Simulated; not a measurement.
Entries from a set of simulations; values are calculated unless marked as measured.

### The energy per atom of GaN (P6_3mc)

It takes space group P6_3mc (No. 186, hexagonal). Conventional cell: a = 3.183 Å, b = 3.183 Å, c = 5.185 Å, α = 90.00°, β = 90.00°, γ = 120.00°. Nearest to Ga lie 4 N at 1.95 Å. N has 4 Ga at 1.95 Å nearest. Farther neighbours and most contacts between anions are not listed.

```xyz
4
Lattice="3.1828 0.0000 0.0000 -1.5914 2.7564 0.0000 0.0000 0.0000 5.1855" Properties=species:S:1:pos:R:3 pbc="T T T"
Ga    1.5914    0.9188    2.5885
Ga    0.0000    1.8376    5.1812
N     1.5914    0.9188    4.5415
N     0.0000    1.8376    1.9488
```

```yaml
method: plane-wave PAW DFT, PBEsol; relaxation of a reference phase for chemical potentials; PAW set soft_1
program: unnamed code
settings: cutoff 420 eV, 10×10×5 k-mesh, smearing width 0.01 eV, PAW set soft 1
cost: 1 run, 6.8 s in all on 4 threads of Arm Neoverse N1, shared host (the runs of this entry)
formation_energy_from_ga_alpha_ga_cmce_and_n_n2_molecule: -0.584 eV/atom
volume_per_atom_start_and_end: 11.43 and 11.37 Å³
cell_vectors_at_the_end_lengths: 3.183, 3.183, 5.185 Å
```

The cell shrank by 0.5 % in volume. The energy per atom is on the program's own zero and has a meaning only in differences between runs alike.

[Logs are printed without paths, hosts, clocks, repeated set-up lines and the standing remarks that a program may print on its own settings, such as how far it seeks lower states.]

[Hosts, paths, dates, database ids (printed as entryN), source tags and the programs' standing remarks are cut or masked in the printed files.]
